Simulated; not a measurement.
Rows from a G0W0 calculation on PPbS3 (P2_1/c) (G0W0 on LDA, plane waves, PAW; 2×2×2 mesh, 151 empty bands, screening to 27 eV), in eV. Spin-orbit coupling is left out.

```tsv
row	Σx	Σc	Vxc	Z
A	-8.30	-3.13	-12.64	0.79
B	-17.55	2.54	-15.39	0.76
C	-17.28	2.37	-15.33	0.76
D	-8.58	-3.00	-12.74	0.79
E	-8.44	-3.09	-12.74	0.79
F	-9.32	-3.32	-13.95	0.78
```

Question: Which rows are filled states and which are empty ones, and how can one tell?

Filled: B and C. Empty: A, D, E and F. The sign of Σc tells: for a filled state bare exchange, which holds its interaction with itself, lies below Vxc (Σx − Vxc is -2.0 eV or lower here) and screening gives part back as a positive Σc. For an empty state Σx lies above Vxc (+4.2 eV or more) and the Coulomb hole leaves Σc negative.

Cost of the run (G0W0, LDA, PPbS3, 20 atoms, k-mesh 2×2×2, cutoff 420 eV, 151 empty bands, screening cutoff 27 eV, contour deformation): 4.8 s of wall time on 1 × NVIDIA GB200 (shared by up to 2 runs) with 24 threads of Arm Neoverse V2, shared host.

[Paths, hosts, dates, memory and timing lines, banners, echoed tables and standing remarks are left out of the program output.]

[Logs are printed without paths, hosts, clocks, repeated set-up lines and the standing remarks that a program may print on its own settings, such as how far it seeks lower states.]

[Runs of the session that timed out or met a known fault of the program may be left out.]

[Cells called generated may have been cut or substituted from an entry of the Crystallography Open Database or the Materials Project.]

[Hosts, paths, dates, database ids (printed as entryN), source tags and the programs' standing remarks are cut or masked in the printed files.]
